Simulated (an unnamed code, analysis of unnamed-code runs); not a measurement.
# A hop of O in Li5SbO5 (C2/m), charge +2, part 2 of 3

How high is the barrier when O changes place in Li5SbO5 (C2/m)? The case: V_O hop (2.8 Å), charge +2, in a cell of 88 host atoms with 1 O taken out.

unnamed code; plane-wave PAW DFT, PBEsol; nudged elastic band between two relaxed defect structures at fixed charge in a uniform background.

So far: Set-up; Relaxation of the start point, charge +2.

### 3. Relaxation of the end point, charge +2

Level of this step: plane-wave PAW DFT, PBEsol; relaxation of all atoms of a defect supercell at fixed charge in a uniform background (unnamed code).

The end point is relaxed in the same cell and settings, so that the two energies compare. Atoms more than 3.2 Å from the middle of the hop start where the first relaxation left them, the nearer ones on or close to their ideal places, with small random displacements.

Input file qp2.end/input.yaml:

```yaml
crystal:
  lattice:
    - [9.67252122, -4.02857645, -0.00426987]
    - [9.67252122, 4.02857645, -0.00426987]
    - [-3.76185088, 0.0, 10.97365054]
  atoms:
    - { symbol: Li, position: [0.14022701, 0.14016812, 0.32173735] }
    - { symbol: Li, position: [-0.00098302, -0.00066325, 0.24394546] }
[... 2 atom lines left out ...]
    - { symbol: Li, position: [0.35583834, 0.35583834, 0.1714537] }
[... 16 atom lines left out ...]
    - { symbol: Li, position: [0.14416166, 0.64416166, 0.3285463] }
[... 1 atom line left out ...]
    - { symbol: Li, position: [0.34427385, 0.84427385, 0.43001393] }
[... 15 atom lines left out ...]
    - { symbol: O, position: [0.25, 0.75, 0.5] }
[... 3 atom lines left out ...]
    - { symbol: Li, position: [0.64416166, 0.14416166, 0.3285463] }
[... 1 atom line left out ...]
    - { symbol: Li, position: [0.84427385, 0.34427385, 0.43001393] }
[... 15 atom lines left out ...]
    - { symbol: O, position: [0.75, 0.25, 0.5] }
[... 3 atom lines left out ...]
    - { symbol: Li, position: [0.64416166, 0.64416166, 0.3285463] }
    - { symbol: Li, position: [0.5, 0.5, 0.25] }
[... 4 atom lines left out ...]
    - { symbol: O, position: [0.421248, 0.421248, 0.340848] }
[... 9 atom lines left out ...]
    - { symbol: Sb, position: [0.5, 0.5, 0.5] }
[... 3 atom lines left out ...]
    - { symbol: O, position: [0.57895528, 0.57895528, 0.65926925] }
    - { symbol: O, position: [0.9256177, 0.92533769, 0.58295923] }
total_charge: 2
basis:
  ecutwfc: 420
  xc_grid: 2
hamiltonian:
  xc: pbesol
kpoints:
  mp_grid: { grid: [1, 1, 1], shift: [0.25, 0.25, 0.25] }
scf:
  occupations: { method: fixed }
  max_iter: 100
output:
  forces: true
relax:
  f_tol: 0.02
  max_steps: 70
  random_displacement: { amplitude: 0.01, seed: 6878 }
```

On the command line:

```console
$ dft run input.yaml --threads 32 --pin off --max-ram 84787MiB --backend cuda --events-out ev --progress --plain --runs-dir out --max-vram 78GiB
```

Numbers of over 12 decimals in the logs are rounded to 6 here.

Output:

```text
[...]
Crystal: 87 atoms, lattice volume = 855.080 Å³
Basis set: ecut = 420 eV, 16739 PW (Γ), exchange–correlation on 144×144×160 points (8 copies of the dense FFT grid, shifted against one another)
Bands: 323, of which v1, the nominal top of the filled ones, is band 236 counted from 1 (235 counted from 0)
Symmetry: 1 space group operations
k-points: 1
[...]
SCF iter   1: F=—  HF=-81334.528005 eV  |F-HF|=—  |Δ(HF+E_count)|=         —  Δρ=1.32e-2  dr2=4.30e0  ethr=1.77e-3  ⟨swp⟩=4.0  Hψ=1022  notcnv=0  defer=84
[...]
SCF iter   3: F=—  HF=-81333.186406 eV  |F-HF|=—  |Δ(HF+E_count)|=   2.08e-1  Δρ=7.33e-3  dr2=5.25e-1  ethr=2.13e-4  ⟨swp⟩=4.0  Hψ=443  notcnv=0  defer=69
[...]
SCF 1 converged in 11 iterations: F = -81333.091175 eV  dr2 = 1.78e-6
[...]
- { symbol: O, position: [0.426873, 0.912826, 0.839510] }
    - { symbol: O, position: [0.067310, 0.587267, 0.658534] }
    - { symbol: O, position: [0.437998, 0.915205, 0.585701] }
    - { symbol: Li, position: [0.646986, 0.142191, 0.323957] }
    - { symbol: Li, position: [0.494597, 0.008221, 0.246764] }
    - { symbol: Li, position: [0.871157, 0.323108, 0.432230] }
[...]
- { symbol: Sb, position: [0.499177, -0.001510, -0.000478] }
    - { symbol: O, position: [0.563197, 0.082512, 0.412714] }
[...]
- { symbol: Sb, position: [0.500927, -0.002634, 0.498770] }
[...]
- { symbol: Sb, position: [0.498340, 0.498324, 0.000432] }
[...]
- { symbol: Li, position: [0.492767, 0.493161, 0.759965] }
    - { symbol: Li, position: [0.843810, 0.843658, 0.930211] }
    - { symbol: Li, position: [0.665500, 0.665364, 0.596355] }
    - { symbol: Li, position: [0.857580, 0.857495, 0.677957] }
    - { symbol: Sb, position: [0.494113, 0.494030, 0.509666] }
[...]
- { symbol: O, position: [0.747578, 0.747498, 0.478493] }
    - { symbol: O, position: [0.921876, 0.920324, 0.840414] }
    - { symbol: O, position: [0.580529, 0.580157, 0.651947] }
    - { symbol: O, position: [0.928360, 0.928467, 0.585421] }
```

It took 6.9 s on 1 × NVIDIA GB200 with 32 threads of Arm Neoverse V2, shared host; peak memory 1.4 GiB.

Step by step:

```csv
step,energy less that of the first step (eV),largest force component (eV/Å)
1,0.0000,3.9879
5,-2.6582,0.1336
8,-2.6739,0.0152
```

The atoms that moved most (Å, from the sites as typed, ahead of the random displacement):

```csv
atom,dx,dy,dz,length
Li66,0.335,0.000,-0.143,0.364
Li80,0.089,0.000,0.288,0.302
O72,0.288,0.002,-0.022,0.289
O62,0.206,0.062,-0.103,0.238
O40,0.207,-0.061,-0.096,0.236
Li46,0.048,-0.193,0.023,0.201
Li24,0.047,0.193,0.024,0.200
Li67,-0.062,-0.002,-0.187,0.197
```

Neighbours of O72 at the end:

```csv
atom,distance (Å)
Li67,1.910
Sb82,1.935
Li5,2.140
Li22,2.168
Li44,2.172
Li3,2.520
O62,2.702
O40,2.704
```

Read from the output:

```
free energy                                                                                       : -81335.7651 eV
r.m.s. move of the farther half of the atoms                                                      : 0.05354 Å
largest move from the ideal geometry of this structure, a common shift of the far atoms taken out : 0.3759 Å
```

The relaxation gained 2.674 eV and ended with a largest force component of 0.015 eV/Å. The end lies 0.473 eV above the start.

### 4. Nudged elastic band, charge +2

5 movable images are laid between the ends on a pair-potential path, which keeps atoms from colliding in the first guess. Each image feels the true force across the path and a spring force along it. The highest image is set to climb to the top of the path.

This step: plane-wave PAW DFT, PBEsol; nudged elastic band between two relaxed defect structures at fixed charge in a uniform background.

Input file qp2.neb/input.yaml:

```yaml
crystal:
  lattice:
    - [9.67252122, -4.02857645, -0.00426987]
    - [9.67252122, 4.02857645, -0.00426987]
    - [-3.76185088, 0.0, 10.97365054]
  atoms:
    - { symbol: Li, position: [0.141019, 0.14086866, 0.32341831] }
    - { symbol: Li, position: [-0.00019102, 3.729e-05, 0.24562642] }
    - { symbol: Li, position: [0.33459077, 0.33455104, 0.44743454] }
    - { symbol: Li, position: [0.15561735, 0.15561684, 0.0715574] }
    - { symbol: Li, position: [0.34661242, 0.34651199, 0.14400979] }
    - { symbol: Sb, position: [0.00115498, 0.00099363, -0.00015759] }
    - { symbol: O, position: [0.06952358, 0.0693383, 0.41132894] }
    - { symbol: O, position: [0.25387942, 0.25376157, -0.00408481] }
    - { symbol: O, position: [0.07865635, 0.08003011, 0.15903573] }
    - { symbol: O, position: [0.43158344, 0.43104115, 0.09418822] }
    - { symbol: Li, position: [0.14826697, 0.14801113, 0.83649421] }
    - { symbol: Li, position: [0.00079618, 0.00024892, 0.75116598] }
    - { symbol: Li, position: [0.34501806, 0.34507359, 0.92729573] }
    - { symbol: Li, position: [0.15484759, 0.15469173, 0.56934931] }
    - { symbol: Li, position: [0.35140058, 0.35120956, 0.67608874] }
    - { symbol: Sb, position: [-0.00320739, -0.00352109, 0.49550682] }
    - { symbol: O, position: [0.07414448, 0.07354381, 0.91276446] }
    - { symbol: O, position: [0.25302747, 0.25289173, 0.51827383] }
    - { symbol: O, position: [0.42055185, 0.42198039, 0.84119635] }
    - { symbol: O, position: [0.07615313, 0.07585269, 0.65414549] }
    - { symbol: O, position: [0.4272959, 0.42735299, 0.5849278] }
    - { symbol: Li, position: [0.11412464, 0.66388082, 0.32749361] }
    - { symbol: Li, position: [0.00858924, 0.48904047, 0.25052987] }
    - { symbol: Li, position: [0.34019668, 0.84501057, 0.42411167] }
    - { symbol: Li, position: [0.15793133, 0.65935806, 0.07206325] }
    - { symbol: Li, position: [0.35411946, 0.85821638, 0.16927207] }
    - { symbol: Sb, position: [0.00185049, 0.50236476, 0.00259209] }
    - { symbol: O, position: [0.0820156, 0.55991547, 0.41291481] }
    - { symbol: O, position: [0.25246215, 0.75071533, 0.00274701] }
    - { symbol: O, position: [0.41086442, 0.92797886, 0.34170393] }
    - { symbol: O, position: [0.09296142, 0.5705803, 0.16338376] }
    - { symbol: O, position: [0.42505841, 0.93360838, 0.08851418] }
    - { symbol: Li, position: [0.14264453, 0.64804644, 0.83047943] }
    - { symbol: Li, position: [-0.00319645, 0.50715526, 0.75261777] }
    - { symbol: Li, position: [0.34537541, 0.84622004, 0.93193309] }
    - { symbol: Li, position: [0.15052614, 0.6546414, 0.56794526] }
    - { symbol: Li, position: [0.35725411, 0.86820531, 0.68232017] }
    - { symbol: Sb, position: [-0.00209407, 0.49808913, 0.50072421] }
    - { symbol: O, position: [0.07090892, 0.57787707, 0.91541011] }
    - { symbol: O, position: [0.2475074, 0.72460496, 0.47373886] }
    - { symbol: O, position: [0.42620803, 0.92044257, 0.84348932] }
    - { symbol: O, position: [0.0686473, 0.5866306, 0.65893892] }
    - { symbol: O, position: [0.43116216, 0.91881696, 0.5864256] }
    - { symbol: Li, position: [0.66386499, 0.11412139, 0.32749806] }
    - { symbol: Li, position: [0.48911471, 0.00830342, 0.25057402] }
    - { symbol: Li, position: [0.84517862, 0.34000961, 0.42415002] }
    - { symbol: Li, position: [0.65939429, 0.15768307, 0.07189021] }
    - { symbol: Li, position: [0.8586436, 0.35444625, 0.16978968] }
    - { symbol: Sb, position: [0.5025076, 0.00175267, 0.00263084] }
    - { symbol: O, position: [0.55999317, 0.08196737, 0.41293032] }
    - { symbol: O, position: [0.75001287, 0.2515468, 0.0002378] }
    - { symbol: O, position: [0.92816693, 0.4107389, 0.34178051] }
    - { symbol: O, position: [0.57071359, 0.09283203, 0.16339329] }
    - { symbol: O, position: [0.93371376, 0.4249322, 0.08844453] }
    - { symbol: Li, position: [0.64865992, 0.14293898, 0.83105458] }
    - { symbol: Li, position: [0.50736685, -0.00315784, 0.75267895] }
    - { symbol: Li, position: [0.84617835, 0.34510885, 0.93176846] }
    - { symbol: Li, position: [0.65481486, 0.15045257, 0.56794155] }
    - { symbol: Li, position: [0.86830073, 0.35698316, 0.68226076] }
    - { symbol: Sb, position: [0.49819267, -0.00215504, 0.50073666] }
    - { symbol: O, position: [0.57801698, 0.07081856, 0.91539142] }
    - { symbol: O, position: [0.72489154, 0.24737821, 0.47410015] }
    - { symbol: O, position: [0.92049897, 0.42604065, 0.843449] }
    - { symbol: O, position: [0.58679834, 0.06863813, 0.65899518] }
    - { symbol: O, position: [0.91886103, 0.43104066, 0.5864038] }
    - { symbol: Li, position: [0.65040403, 0.65035019, 0.32800713] }
    - { symbol: Li, position: [0.51340291, 0.5128819, 0.23993036] }
    - { symbol: Li, position: [0.83896049, 0.83883564, 0.43051745] }
    - { symbol: Li, position: [0.6583901, 0.65818972, 0.07311448] }
    - { symbol: Li, position: [0.85423117, 0.85411382, 0.16507947] }
    - { symbol: Sb, position: [0.50167777, 0.50158834, 0.00073021] }
    - { symbol: O, position: [0.56537251, 0.56517436, 0.40709933] }
    - { symbol: O, position: [0.75418275, 0.75405194, 0.01435589] }
    - { symbol: O, position: [0.91631642, 0.91628407, 0.33895094] }
    - { symbol: O, position: [0.58372938, 0.58217287, 0.15977064] }
    - { symbol: O, position: [0.92826259, 0.92850002, 0.0873086] }
    - { symbol: Li, position: [0.6466673, 0.64667059, 0.83585782] }
    - { symbol: Li, position: [0.49696333, 0.49749492, 0.75833722] }
    - { symbol: Li, position: [0.84704618, 0.84679798, 0.93097463] }
    - { symbol: Li, position: [0.65870415, 0.65867412, 0.57166721] }
    - { symbol: Li, position: [0.85806956, 0.85795829, 0.67715118] }
    - { symbol: Sb, position: [0.50705411, 0.50695268, 0.51642921] }
    - { symbol: O, position: [0.57328935, 0.57373636, 0.91339552] }
    - { symbol: O, position: [0.74499117, 0.74491172, 0.48266423] }
    - { symbol: O, position: [0.92354832, 0.92197615, 0.84061466] }
    - { symbol: O, position: [0.58336854, 0.58360322, 0.66753474] }
    - { symbol: O, position: [0.92640969, 0.92603824, 0.5846402] }
total_charge: 2
basis:
  ecutwfc: 420
  xc_grid: 2
hamiltonian:
  xc: pbesol
kpoints:
  mp_grid: { grid: [1, 1, 1], shift: [0.25, 0.25, 0.25] }
scf:
  occupations: { method: fixed }
  max_iter: 100
output:
  forces: true
neb:
  images: 5
  f_tol: 0.04
  climbing: true
  initial_path: idpp
  max_iterations: 45
  order_check: false
  final_atoms:
    - { symbol: Li, position: [0.1438488, 0.14365293, 0.32289881] }
    - { symbol: Li, position: [0.00065148, 0.00093337, 0.24823104] }
[... 7 atom lines left out ...]
    - { symbol: O, position: [0.42554883, 0.42481791, 0.08346556] }
[... 10 atom lines left out ...]
    - { symbol: O, position: [0.42526247, 0.42494945, 0.59326507] }
    - { symbol: Li, position: [0.14390133, 0.64836348, 0.32512328] }
[... 1 atom line left out ...]
    - { symbol: Li, position: [0.3248205, 0.87257327, 0.43352789] }
[... 15 atom lines left out ...]
    - { symbol: O, position: [0.26818548, 0.75286415, 0.49253436] }
[... 3 atom lines left out ...]
    - { symbol: Li, position: [0.64859575, 0.14370903, 0.32516761] }
[... 1 atom line left out ...]
    - { symbol: Li, position: [0.87276722, 0.32462642, 0.4334406] }
[... 15 atom lines left out ...]
    - { symbol: O, position: [0.75280522, 0.26797417, 0.49195729] }
[... 3 atom lines left out ...]
    - { symbol: Li, position: [0.6605677, 0.66041154, 0.31678312] }
    - { symbol: Li, position: [0.49538181, 0.49468954, 0.23421394] }
[... 4 atom lines left out ...]
    - { symbol: O, position: [0.43711513, 0.43751901, 0.34017647] }
[... 9 atom lines left out ...]
    - { symbol: Sb, position: [0.49572315, 0.49554874, 0.51087668] }
[... 4 atom lines left out ...]
    - { symbol: O, position: [0.9299698, 0.92998512, 0.58663126] }
```

Output:

```text
[...]
Warning: neb: disabling space-group detection — the band's intermediate images generally break the endpoint symmetry, so the full k-mesh is solved, and no spatial operation symmetrises the density, except that a semilocal band can use its path's symmetry [...]
[...]
parallel-image band execution: 3 concurrent image workers
NEB image 0
[...]
Crystal: 87 atoms, lattice volume = 855.080 Å³
Basis set: ecut = 420 eV, 16739 PW (Γ), exchange–correlation on 144×144×160 points (8 copies of the dense FFT grid, shifted against one another)
Bands: 323, of which v1, the nominal top of the filled ones, is band 236 counted from 1 (235 counted from 0)
Symmetry: 1 space group operations
k-points: 1
[...]
SCF iter   1: F=—  HF=-81336.588159 eV  |F-HF|=—  |Δ(HF+E_count)|=         —  Δρ=8.72e-3  dr2=1.03e0  ethr=1.77e-3  ⟨swp⟩=4.0  Hψ=1019  notcnv=0  defer=84
[...]
SCF iter   2: F=—  HF=-81336.285620 eV  |F-HF|=—  |Δ(HF+E_count)|=   3.03e-1  Δρ=3.11e-3  dr2=1.60e-1  ethr=2.19e-4  ⟨swp⟩=3.0  Hψ=527  notcnv=0  defer=85
[...]
SCF iter  11: F=-81336.237745 eV  HF=-81336.237745 eV  |F-HF|=2.21e-8  |Δ(HF+E_count)|=   2.02e-7  Δρ=2.55e-6  dr2=6.74e-8  ethr=2.12e-11  ⟨swp⟩=3.0  Hψ=937  notcnv=0
SCF 1 converged in 11 iterations: F = -81336.237745 eV  dr2 = 6.74e-8
[...]
NSCF: frozen V_eff on 1 k-points
NEB image 6
[...]
SCF 2 converged in 11 iterations: F = -81335.765064 eV  dr2 = 6.98e-8
[...]
NEB end point (image 0): max|allowed force component| = 7.120e-3 eV/Å (the criterion of neb.relax_end_points is 1.000e-2)
NEB end point (image 6): max|allowed force component| = 1.522e-2 eV/Å (the criterion of neb.relax_end_points is 1.000e-2)
NEB image 1
[...]
SCF 3 converged in 11 iterations: F = -81335.831696 eV  dr2 = 5.40e-8
NEB image 2
[...]
SCF 4 converged in 11 iterations: F = -81335.098640 eV  dr2 = 5.17e-8
NEB image 3
[...]
SCF 5 converged in 11 iterations: F = -81334.669766 eV  dr2 = 5.05e-8
[...]
SCF 9 converged in 10 iterations: F = -81335.551798 eV  dr2 = 7.99e-8
[...]
SCF 13 converged in 9 iterations: F = -81336.056998 eV  dr2 = 1.27e-8
[...]
SCF 17 converged in 9 iterations: F = -81335.660321 eV  dr2 = 1.34e-8
[...]
SCF 21 converged in 9 iterations: F = -81335.469427 eV  dr2 = 1.60e-8
[...]
SCF 25 converged in 8 iterations: F = -81335.360488 eV  dr2 = 6.91e-8
[...]
SCF 29 converged in 9 iterations: F = -81335.636451 eV  dr2 = 5.65e-8
[...]
SCF 33 converged in 9 iterations: F = -81336.048683 eV  dr2 = 1.44e-8
[...]
SCF 37 converged in 8 iterations: F = -81335.709314 eV  dr2 = 8.98e-8
[...]
SCF 41 converged in 9 iterations: F = -81335.598235 eV  dr2 = 3.35e-8
[...]
SCF 45 converged in 8 iterations: F = -81335.517204 eV  dr2 = 8.03e-8
[...]
SCF 49 converged in 10 iterations: F = -81335.784682 eV  dr2 = 2.10e-8
[...]
SCF 53 converged in 8 iterations: F = -81336.064311 eV  dr2 = 4.49e-8
[...]
SCF 57 converged in 7 iterations: F = -81335.743810 eV  dr2 = 8.38e-8
[...]
SCF 61 converged in 9 iterations: F = -81335.669575 eV  dr2 = 3.59e-8
[...]
SCF 65 converged in 9 iterations: F = -81335.692692 eV  dr2 = 2.00e-8
[...]
SCF 69 converged in 8 iterations: F = -81335.813386 eV  dr2 = 7.43e-8
[...]
SCF 73 converged in 7 iterations: F = -81336.093060 eV  dr2 = 2.64e-8
[...]
SCF 77 converged in 6 iterations: F = -81335.737268 eV  dr2 = 7.74e-8
[...]
SCF 81 converged in 6 iterations: F = -81335.669787 eV  dr2 = 2.35e-8
[...]
SCF 85 converged in 7 iterations: F = -81335.717160 eV  dr2 = 2.40e-8
[...]
- { symbol: O, position: [0.092311, 0.570634, 0.161670] }
    - { symbol: O, position: [0.427726, 0.930801, 0.088209] }
    - { symbol: Li, position: [0.144152, 0.647880, 0.831227] }
    - { symbol: Li, position: [0.001186, 0.505483, 0.753138] }
    - { symbol: Li, position: [0.345041, 0.846343, 0.930357] }
    - { symbol: Li, position: [0.145695, 0.665661, 0.577060] }
    - { symbol: Li, position: [0.347692, 0.861883, 0.675619] }
    - { symbol: Sb, position: [-0.000314, 0.500008, 0.499256] }
    - { symbol: O, position: [0.072373, 0.577038, 0.914551] }
    - { symbol: O, position: [0.248464, 0.759858, 0.551885] }
    - { symbol: O, position: [0.428911, 0.915933, 0.840591] }
    - { symbol: O, position: [0.070033, 0.587495, 0.658633] }
    - { symbol: O, position: [0.438730, 0.907262, 0.582609] }
    - { symbol: Li, position: [0.668374, 0.121473, 0.328667] }
    - { symbol: Li, position: [0.494304, 0.011183, 0.247190] }
    - { symbol: Li, position: [0.871150, 0.319275, 0.430894] }
    - { symbol: Li, position: [0.660083, 0.154165, 0.069836] }
    - { symbol: Li, position: [0.861529, 0.351941, 0.169440] }
    - { symbol: Sb, position: [0.502980, 0.000481, 0.001205] }
    - { symbol: O, position: [0.559776, 0.082082, 0.411404] }
    - { symbol: O, position: [0.752680, 0.250679, -0.002696] }
    - { symbol: O, position: [0.923613, 0.413634, 0.342501] }
    - { symbol: O, position: [0.573162, 0.090514, 0.163122] }
    - { symbol: O, position: [0.933736, 0.425790, 0.088716] }
    - { symbol: Li, position: [0.649097, 0.141382, 0.831185] }
    - { symbol: Li, position: [0.504519, -0.004362, 0.752225] }
    - { symbol: Li, position: [0.847819, 0.343609, 0.931085] }
    - { symbol: Li, position: [0.648813, 0.146682, 0.573737] }
    - { symbol: Li, position: [0.863336, 0.362463, 0.679915] }
    - { symbol: Sb, position: [0.500911, -0.006577, 0.498310] }
    - { symbol: O, position: [0.579165, 0.068110, 0.913689] }
    - { symbol: O, position: [0.731454, 0.266133, 0.463321] }
    - { symbol: O, position: [0.916419, 0.431454, 0.842837] }
    - { symbol: O, position: [0.583841, 0.064800, 0.659281] }
    - { symbol: O, position: [0.917483, 0.437774, 0.585775] }
    - { symbol: Li, position: [0.663247, 0.657226, 0.315098] }
    - { symbol: Li, position: [0.508885, 0.498619, 0.229825] }
    - { symbol: Li, position: [0.844453, 0.841709, 0.429954] }
    - { symbol: Li, position: [0.659874, 0.656636, 0.069471] }
    - { symbol: Li, position: [0.857729, 0.850941, 0.166637] }
    - { symbol: Sb, position: [0.503137, 0.498955, -0.001846] }
    - { symbol: O, position: [0.398472, 0.546963, 0.348399] }
    - { symbol: O, position: [0.755559, 0.754554, 0.015669] }
    - { symbol: O, position: [0.931389, 0.910888, 0.346441] }
    - { symbol: O, position: [0.585415, 0.576237, 0.160993] }
    - { symbol: O, position: [0.929277, 0.928599, 0.088836] }
    - { symbol: Li, position: [0.644784, 0.644840, 0.832025] }
    - { symbol: Li, position: [0.497829, 0.491199, 0.757360] }
    - { symbol: Li, position: [0.848487, 0.845291, 0.931654] }
    - { symbol: Li, position: [0.669367, 0.663063, 0.596301] }
    - { symbol: Li, position: [0.856677, 0.860202, 0.678827] }
    - { symbol: Sb, position: [0.490848, 0.505565, 0.514323] }
    - { symbol: O, position: [0.573209, 0.573014, 0.911143] }
    - { symbol: O, position: [0.749983, 0.746556, 0.477663] }
    - { symbol: O, position: [0.925313, 0.920550, 0.841882] }
    - { symbol: O, position: [0.598718, 0.568209, 0.654705] }
    - { symbol: O, position: [0.904749, 0.949334, 0.588494] }
```

It took 26 s on 1 × NVIDIA GB200 with 32 threads; peak memory 2.1 GiB.

The path, image by image:

```csv
image,path (Å),energy (eV),"O72: x, y, z (Å)"
0,0.000,0.0000,"9.404, -0.001, 4.463"
1,0.669,0.1422,"9.245, 0.219, 4.354"
2,1.338,0.4105,"8.879, 0.499, 4.172"
3,2.007,0.5206,"8.392, 0.756, 3.994"
4,2.675,0.5679,"7.834, 0.598, 3.819"
5,3.412,0.5006,"7.396, 0.290, 3.721"
6,4.148,0.4727,"7.180, 0.002, 3.729"
```

This step gave:

* free energy: -81335.6698 eV
* barrier forward: 0.5679 eV
* barrier backward: 0.09526 eV
* end less start: 0.4727 eV
* hop length: 2.341 Å

Track of the atom that was set to move:

```csv
image,x (Å),y (Å),z (Å),nearest neighbour,distance (Å)
0,9.404,-0.001,4.463,Li,1.873
1,9.245,0.219,4.354,Li,1.824
2,8.879,0.499,4.172,Li,1.76
3,8.392,0.756,3.994,Li,1.776
4,7.834,0.598,3.819,Li,1.788
5,7.396,0.29,3.721,Li,1.853
6,7.18,0.002,3.729,Li,1.91
```

The band met its tolerance of 0.04 eV/Å after 17 iterations, with image 4 on top (the start counts as 0). O72, which moves farthest between the ends, has 4 Li at 1.87 to 2.13 Å and 1 Sb at 1.95 Å nearest at the start and 2 Li at 1.79 to 2.02 Å and 1 Sb at 1.90 Å at the top.

(Continued in part 3 of 3.)

[Logs are printed without paths, hosts, clocks, repeated set-up lines and the standing remarks that a program may print on its own settings, such as how far it seeks lower states.]

[Hosts, paths, dates, database ids (printed as entryN), source tags and the programs' standing remarks are cut or masked in the printed files.]
